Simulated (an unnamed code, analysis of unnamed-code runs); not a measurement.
# The vacancy V_O (F centre) in MgO (Fm-3m) at charge +1, part 2 of 2

Wanted: the geometry of V_O (F centre) at charge +1 in MgO (Fm-3m), and the states that it brings. We take a cell of 64 host atoms with 1 O taken out.

unnamed code; plane-wave PAW DFT, LDA; relaxation and single points of a defect supercell at fixed charge in a uniform background.

So far: Starting point; Relaxing the atoms, LDA.

## Step 3: Single point on the relaxed structure

Level of this step: plane-wave PAW DFT, LDA; single point of a charged defect supercell on the structure relaxed with LDA (unnamed code).

This run also reports how far each state near the gap is spread, and the spin density at the nuclei.

qp1_M1.point/input.yaml reads:

```yaml
crystal:
  checkpoint: "../qp1_M1.relax_smeared.run"
  host: checkpoint
total_charge: 1
basis:
  ecutwfc: 420
  xc_grid: 2
hamiltonian:
  xc: lda
kpoints:
  mp_grid: { grid: [1, 1, 1] }
magnetization:
  spin_polarized: true
  initial_magnetization: 1
  spin_locking: { lock_magnetization: hard }
scf:
  occupations: { method: fermi_dirac, width: 0.01 }
  max_iter: 100
output:
  forces: true
  eigenvalues: true
  charged_corrections:
    epsilon: 3.25
    static_epsilon: 10.37
    defect_position: [0.25, 0.5, 0.5]
  eigenstates: { localisation: true }
  populations: true
  efg: {}
  band_densities: [{ bands: [v1, v1] }, { bands: [c1, c1] }]
  write_density: true
  write_potential: true
  volumetric_format: npy
checkpoint:
  write: "../qp1_M1.point.run"
  compress: false
  write_wavefunctions: false
  write_every: 100000
```

Launch:

```
$ dft run input.yaml --threads 4 --pin off --max-ram 7536MiB --backend cpu --events-out ev --progress --plain --runs-dir out
```

Numbers of over 12 decimals in the logs are rounded to 6 here.

The log of the run:

```text
[...]
Warning: the atoms were moved onto the symmetric positions of the space group found under crystal.symmetry.tolerance 1.0e-5 (fractional; [...]
crystal.checkpoint: the structure is that of <dir>, a `relax` run, at its step 5: its result, under lda at a charge of 1 e; 63 atoms read, 0 with a starting moment; no density is read with it (checkpoint.read); crystal.structure_sha256 for this input is
[...]
Crystal: 63 atoms, lattice volume = 575.587 Å³
Basis set: ecut = 420 eV, 11123 PW (Γ), exchange–correlation on 120×120×120 points (8 copies of the dense FFT grid, shifted against one another)
Bands: 316, of which v1, the nominal top of the filled ones, is band 253 counted from 1 (252 counted from 0)
Symmetry: 48 space group operations
[...]
k-points: 1
[...]
Starting moments: Σ|m| = 1 μB on 63 of 63 sites
[...]
SCF iter   1: F=—  HF=-78176.633889 eV  |F-HF|=—  |Δ(HF+E_count)|=         —  Δρ=3.79e-2 (↑3.47e-2 ↓3.79e-2)  dr2=1.62e1  dr2_m=7.21e-2  M=1.000 μB ∫|m|=1.017 μB  β_m=0.30  ethr=3.10e-3  ⟨swp⟩=6.0  Hψ=2702  notcnv=0  defer=10
[...]
SCF iter  10: F=-78172.787203 eV  HF=-78172.787203 eV  |F-HF|=8.75e-9  |Δ(HF+E_count)|=   2.42e-8  Δρ=6.91e-7 (↑6.84e-7 ↓6.91e-7)  dr2=1.19e-8  dr2_m=1.94e-11  M=1.000 μB ∫|m|=1.025 μB  ethr=1.98e-11  ⟨swp⟩=7.0  Hψ=3079  notcnv=0
SCF 1 converged in 10 iterations: F = -78172.787203 eV  dr2 = 1.19e-8
[...]
SCF converged after 10 iterations
Stability checked in part: among states of this total moment the steps that led to this state did not find it unstable. No probe was made; neither looks for a lower state of another moment (fixed_total_moment; see scf.lower_state_search)
Magnetization: 1.0000 μB (253.0000 up, 252.0000 down)
Absolute magnetization: 1.0249 μB (∫|ρ↑−ρ↓|, with the PAW one-centre terms)
[...]
Per-site moments (μB) at R_I (Å): [(0.000232545, 0.855633), (2.750934868365227e-5, 0.857408), (0.00108118, 0.852622), [... 60 left out ...]
Free energy (F): -78172.787203 eV
[...]
Internal energy: -78172.787203 eV  (E = F + TS)
E sigma→0 (E₀):  -78172.787203 eV
Fermi energy:    10.524992 (↑ 11.841185, ↓ 9.531486) eV
[...]
--- Forces (eV/Å), atoms counted from 1 ---
  atom   1  Mg    -0.00001044    -0.00000000    -0.00000000
  atom   2  Mg    -0.00008117    -0.00008117    -0.00008117
  [... 9 atoms left out ...]
  atom  12  Mg    -0.00000000     0.00059543     0.00000000
  [... 6 atoms left out ...]
  atom  19  Mg    -0.00000000    -0.00000000     0.00059543
  [... 4 atoms left out ...]
  atom  24  O     -0.00000000    -0.00033008     0.00033008
  atom  25  Mg     0.00059543     0.00000000     0.00000000
  [... 1 atom left out ...]
  atom  27  Mg    -0.00000000    -0.00000000    -0.00059543
  atom  28  Mg    -0.00000000    -0.00059543    -0.00000000
  atom  29  O      0.00033008     0.00000000    -0.00033008
  atom  30  O      0.00033008    -0.00033008     0.00000000
  atom  31  O      0.00000000    -0.00033008    -0.00033008
  [... 24 atoms left out ...]
  atom  56  Mg    -0.00059543    -0.00000000     0.00000000
  [... 7 atoms left out ...]
  max |Σ_I F_I| component: 4.13e-19 eV/Å
--- PAW observables at the nuclei: V_zz in 10²¹ V/m², potentials from the cell's mean, atoms counted from 1 ---
  [... 22 lines on atoms farther from the defect left out ...]
  atom  12  Mg V_zz =    +1.227398   η = 0.0000   by run symmetry: allowed
            electrostatic potential = -1104.300868 V   contact ρ = 7714.139367 e/Å³   contact ρ_s (e/Å³): all electrons +0.358614, valence +0.352802
  [... 12 lines on atoms farther from the defect left out ...]
  atom  19  Mg V_zz =    +1.227398   η = 0.0000   by run symmetry: allowed
[...]
atom  24  O  V_zz =    +1.163838   η = 0.4668   by run symmetry: allowed
[...]
atom  25  Mg V_zz =    +1.227398   η = 0.0000   by run symmetry: allowed
[...]
atom  27  Mg V_zz =    +1.227398   η = 0.0000   by run symmetry: allowed
[...]
atom  28  Mg V_zz =    +1.227398   η = 0.0000   by run symmetry: allowed
[...]
atom  29  O  V_zz =    +1.163838   η = 0.4668   by run symmetry: allowed
[...]
atom  30  O  V_zz =    +1.163838   η = 0.4668   by run symmetry: allowed
[...]
atom  31  O  V_zz =    +1.163838   η = 0.4668   by run symmetry: allowed
[...]
atom  56  Mg V_zz =    +1.227398   η = 0.0000   by run symmetry: allowed
[...]
--- Charged-cell corrections in eV (Makov–Payne, q = +1.000 e, ε = 3.250 of the electrons, 10.370 with the ions) ---
[...]
E_corr1          = +0.755625  (monopole, q²α_M/2εL)
  F Makov-Payne    = n/a  (the rows are of the electrons' constant alone; dft place-levels tells what screens the charge)
[...]
--- Band table (eV) ---
[...]
--- Löwdin populations: 63 sites ---
  site symbol       q [e]    m [muB]
     0     Mg      8.4711     0.0025
     1     Mg      8.4694     0.0001
  [... 9 atoms left out ...]
    11     Mg      8.5373     0.0712
  [... 6 atoms left out ...]
    18     Mg      8.5373     0.0712
  [... 4 atoms left out ...]
    23      O      7.3713     0.0180
    24     Mg      8.5373     0.0712
  [... 1 atom left out ...]
    26     Mg      8.5373     0.0712
    27     Mg      8.5373     0.0712
    28      O      7.3713     0.0180
    29      O      7.3713     0.0180
    30      O      7.3713     0.0180
  [... 24 atoms left out ...]
    55     Mg      8.5373     0.0712
  [... 7 atoms left out ...]
  spilling = 0.009818 (of n_electrons = 505.000000)
--- Band densities, each state counted as filled ---
  window                                       electrons  max residual (eV)  cut levels
  bands: [v1, v1]                    1.000000 + 1.000000             2.8e-4           0
  bands: [c1, c1]                    1.000000 + 1.000000             2.4e-4           0
```

Run time: 9.4 s. Hardware: 4 threads of Intel Xeon Platinum 8488C (Sapphire Rapids), shared host; peak memory 1.2 GiB; 34 s of CPU time.

States next to the filling edge at the first k-point, on the run's own zero (eigenstates.tsv). The participation number counts the atoms that a state is spread over, of 63; bands count from 0.

```
spin  band  energy (eV)  occupation  participation  largest share on  share
down   246        7.481        1.00           19.0               O39   0.08
down   247        7.481        1.00           17.5                O5   0.09
down   248        7.481        1.00           18.2               O47   0.08
down   249        8.086        1.00           33.0               O38   0.04
down   250        8.086        1.00           33.0               O38   0.04
down   251        8.086        1.00           32.4               O46   0.05
down   252       10.966        0.00           14.5              Mg12   0.10
down   253       13.698        0.00           61.2               O38   0.02
down   254       15.399        0.00           14.1              Mg25   0.16
down   255       15.399        0.00           17.1              Mg19   0.12
down   256       15.399        0.00           17.2              Mg12   0.12
  up   247        7.477        1.00           20.5                O6   0.09
  up   248        7.477        1.00           20.7               O22   0.08
  up   249        8.077        1.00           32.7               O38   0.04
  up   250        8.077        1.00           32.7               O38   0.04
  up   251        8.077        1.00           32.6               O46   0.04
  up   252       10.084        1.00           13.9              Mg12   0.10
  up   253       13.598        0.00           62.2               O38   0.02
  up   254       14.950        0.00           12.5              Mg12   0.17
  up   255       14.950        0.00           13.0              Mg25   0.16
  up   256       14.950        0.00           12.2              Mg19   0.17
  up   257       16.140        0.00           60.2               O39   0.02
```

Under LDA at the zone centre alone, the highest filled state is spin up, spread over 14 of 63 atoms, and the lowest empty one, 0.88 eV above it, is spin down, spread over 15 of 63 atoms.

Valence electrons by atom (Löwdin), nearest atoms first, with the excess over far atoms of the same element, which can also hold differences between inequivalent host sites (the log counts sites from 0):

```
atom  distance from the centre (Å)  electrons  excess
Mg28                          2.17      8.537   0.067
Mg25                          2.17      8.537   0.067
Mg27                          2.17      8.537   0.067
Mg19                          2.18      8.537   0.067
Mg56                          2.18      8.537   0.067
Mg12                          2.18      8.537   0.067
 O30                          2.90      7.371  -0.002
 O31                          2.91      7.371  -0.002
```

The atoms' spheres hold 0.24 of the 1 μB, none over 0.02 μB.

Isotropic hyperfine couplings from the contact spin densities (Fermi contact term with core polarisation, no dipolar part), the largest:

```
atom  isotope  distance from the centre (Å)  contact spin density (e/Å³)  A (MHz)
  O8      17O                          2.92                        0.213    -19.1
 O14      17O                          2.91                        0.213    -19.1
 O16      17O                          2.91                        0.213    -19.1
 O21      17O                          2.91                        0.213    -19.1
 O24      17O                          2.91                        0.213    -19.1
 O29      17O                          2.91                        0.213    -19.1
 O30      17O                          2.90                        0.213    -19.1
 O31      17O                          2.91                        0.213    -19.1
 O45      17O                          2.92                        0.213    -19.1
 O52      17O                          2.91                        0.213    -19.1
```

Spin density in the ac plane at fractional y = 0.500, through the centre, with atoms of Mg and O within 0.45 Å of it.

Ten even steps from '_' (-0.003 e/Å³) to '@' (0.085 e/Å³), each cell a mean:
```
______________________________________________
______________________________________________
______________________________________________
______________________________________________
________________________..__________________..
----________________::--..__________________..
==::____..____..____::==..____________________
______..::----::..____________________________
____..--++****++--..__________________________
__..--++##%%%%##++--..________________________
__..==**%%@@@@%%**==..________________________
__..==**%%@@@@%%##==..__..__________________..
__..--++##@@@@##**--..________________________
____::==++####**==::__________________________
____..::--==++--::..__________________________
::..____..::::....__..::______________________
++--________________--++______________________
....________________......__________________..
______________________________________________
______________________________________________
______________________________________________
______________________________________________
______________________________________________
```
Columns run along a (8.3 Å), rows up along c (8.3 Å). Atoms in or near the plane, at fractional coordinates: Mg at (0.00, 0.00), Mg at (0.25, 0.24), O at (0.00, 0.25), O at (0.25, 0.00), Mg at (0.99, 0.50), Mg at (0.25, 0.76), O at (0.00, 0.75), Mg at (0.50, 0.00), Mg at (0.75, 0.25), O at (0.50, 0.25), O at (0.75, 0.00), Mg at (0.51, 0.50), Mg at (0.75, 0.75), O at (0.50, 0.75) and more.

Electrostatic potential energy in the ac plane at fractional y = 0.500, through the centre, with atoms of Mg and O within 0.45 Å of it. With pseudopotentials it is smooth inside the atoms' cores, unlike the true potential.

Ten even steps from '_' (-68 eV) to '@' (11 eV), each cell a mean:
```
..==%%@@##====##@@%%++..::**@@@@++--++%%@@##::
**%%@@@@@@####@@@@@@%%**##%%@@@@%%##%%@@@@%%##
@@@@@@@@@@@@@@@@@@@@@@@@@@@@@@@@@@@@@@@@@@@@@@
%%@@@@@@%%****%%@@@@@@%%@@@@@@@@%%##%%@@@@@@@@
==**@@@@**....++%%@@##==++%%@@%%==..==%%@@@@++
::++%%%%++____==%%@@++::--##@@##..__..##@@##==
==**@@@@##====##@@@@**==++%%@@%%==::==%%@@%%++
%%@@@@@@@@%%%%@@@@@@@@%%%%@@@@@@%%##%%@@@@@@@@
@@@@@@@@@@@@@@@@@@@@@@@@@@@@@@@@@@@@@@@@@@@@@@
**%%@@@@@@@@@@@@@@@@%%****%%@@@@%%##%%@@@@%%**
..++%%@@@@@@@@@@@@%%**....++%%%%++--++%%@@**..
__==%%@@@@@@@@@@@@%%++____==%%%%==::==%%%%++__
==##@@@@@@@@@@@@@@@@##====##@@@@##++##@@@@##==
%%@@@@@@@@@@@@@@@@@@@@%%%%@@@@@@@@@@@@@@@@@@%%
@@@@@@@@@@@@@@@@@@@@@@@@@@@@@@@@@@%%@@@@@@@@@@
**%%@@@@%%****%%@@@@%%**##@@@@%%**==**%%@@@@##
--++@@@@**....++%%@@++--==##@@##::__::##@@%%==
--++@@%%++____==%%@@++--==%%@@##::__::##@@%%==
**%%@@@@##==--##@@@@%%**##@@@@%%**==**%%@@@@##
@@@@@@@@@@%%%%@@@@@@@@@@@@@@@@@@@@%%@@@@@@@@@@
%%%%@@@@@@@@@@@@@@@@@@%%%%@@@@@@@@@@@@@@@@@@%%
--**%%@@%%++++%%@@@@**--==##@@@@##++**@@@@##==
__--%%@@**----**@@%%--____++@@%%==::==%%@@**__
```
Columns run along a (8.3 Å; values clipped at the 3rd and 97th percentile), rows up along c (8.3 Å). Atoms in or near the plane, at fractional coordinates: Mg at (0.00, 0.00), Mg at (0.25, 0.24), O at (0.00, 0.25), O at (0.25, 0.00), Mg at (0.99, 0.50), Mg at (0.25, 0.76), O at (0.00, 0.75), Mg at (0.50, 0.00), Mg at (0.75, 0.25), O at (0.50, 0.25), O at (0.75, 0.00), Mg at (0.51, 0.50), Mg at (0.75, 0.75), O at (0.50, 0.75) and more.

Valence density in the ac plane at fractional y = 0.500, through the centre, with atoms of Mg and O within 0.45 Å of it. It is the smooth field of the valence electrons, not physical close to the nuclei.

Values in e/Å³, 12 rows by 16 columns, each cell a mean:
```
 7  1  0  2  3  1  0  4  8  1  0  2  3  1  0  4
 1  0  0  0  1  0  0  0  1  0  0  0  0  0  0  0
 5  1  0  9 16  1  1  4  5  1  0  8 14  1  1  3
 4  1  0  3  5  0  1  3  3  1  0  4  7  1  0  2
 0  0  0  0  0  0  0  0  1  0  0  1  1  0  0  0
11  1  0  0  0  0  0  5 15  3  1  4  5  1  1 11
 6  0  0  0  0  0  0  3  8  1  0  2  3  1  0  6
 1  0  0  0  0  0  0  1  1  0  0  0  0  0  0  0
 5  1  0  6 11  1  1  4  5  1  0  8 13  1  1  3
 3  1  0  6 11  1  1  2  3  1  0  5  8  1  0  2
 0  0  0  1  1  0  0  0  0  0  0  1  1  0  0  0
14  1  1  4  5  1  0  7 14  1  1  4  5  1  0  8
```
Columns run along a (8.3 Å), rows up along c (8.3 Å). Atoms in or near the plane, at fractional coordinates: Mg at (0.00, 0.00), Mg at (0.25, 0.24), O at (0.00, 0.25), O at (0.25, 0.00), Mg at (0.99, 0.50), Mg at (0.25, 0.76), O at (0.00, 0.75), Mg at (0.50, 0.00), Mg at (0.75, 0.25), O at (0.50, 0.25), O at (0.75, 0.00), Mg at (0.51, 0.50), Mg at (0.75, 0.75), O at (0.50, 0.75) and more.

From the caveats of place-levels on the LDA run of this state at the zone centre alone, each cut to its opening words:

- charge +1 (1 μB): its only k-point is the zone centre, where a defect's energies can be off by tenths of an eV or more

## Step 4: Summary of results

```
charge                                                                 : +1
total moment                                                           : 1.00 μB, locked in the input
energy gained in the first finished relaxation of this state as set up : 1.53 eV, from the randomly displaced start
largest displacement from the ideal sites                              : 0.09 Å
atoms nearest to the centre                                            : Mg 2.17, Mg 2.17, Mg 2.17, Mg 2.18, Mg 2.18, Mg 2.18 Å
highest filled state at the first k-point                              : spin up, spread over 14 of 63 atoms
lowest empty state at the first k-point                                : 0.88 eV above it, spin down, spread over 15 of 63 atoms
largest contact hyperfine coupling                                     : -19.1 MHz (17O, O8)
```

What this shows: At charge +1 the cell relaxes by 1.53 eV from its start (a figure that depends in part on that start) in its first finished relaxation; after the last one (LDA) atoms stand up to 0.09 Å from the ideal sites; at the first k-point the highest filled state is spread over 14 of 63 atoms and the lowest empty one lies 0.88 eV above it. place-levels (LDA) holds charge +1 at 1 μB. The energy fell by 1.526 eV from the randomly displaced start; against the sites as typed, Mg12 ends farthest off, by 0.09 Å, once the mean shift is taken out. Against a neutral run at the same places, place-levels reads the difference in charge as narrow (1.31 Å where it is widest against the cell, wide from 1.44 Å); the carrier so read can be that of either run. Keep in mind: sampling at the zone centre alone can move energies of charged and open-shell states by tenths of an eV or more in cells of this size; the images are only 8.3 Å apart; LDA makes the gap too small and tends to spread out bound carriers.

[Logs are printed without paths, hosts, clocks, repeated set-up lines and the standing remarks that a program may print on its own settings, such as how far it seeks lower states.]

[Hosts, paths, dates, database ids (printed as entryN), source tags and the programs' standing remarks are cut or masked in the printed files.]

[A defect's name tells the site on which it was built; relaxed atoms can leave that site.]

[For some hosts the program warned that the k-mesh of the response run may be too coarse for force constants and the static dielectric constant; such warnings are not shown here.]
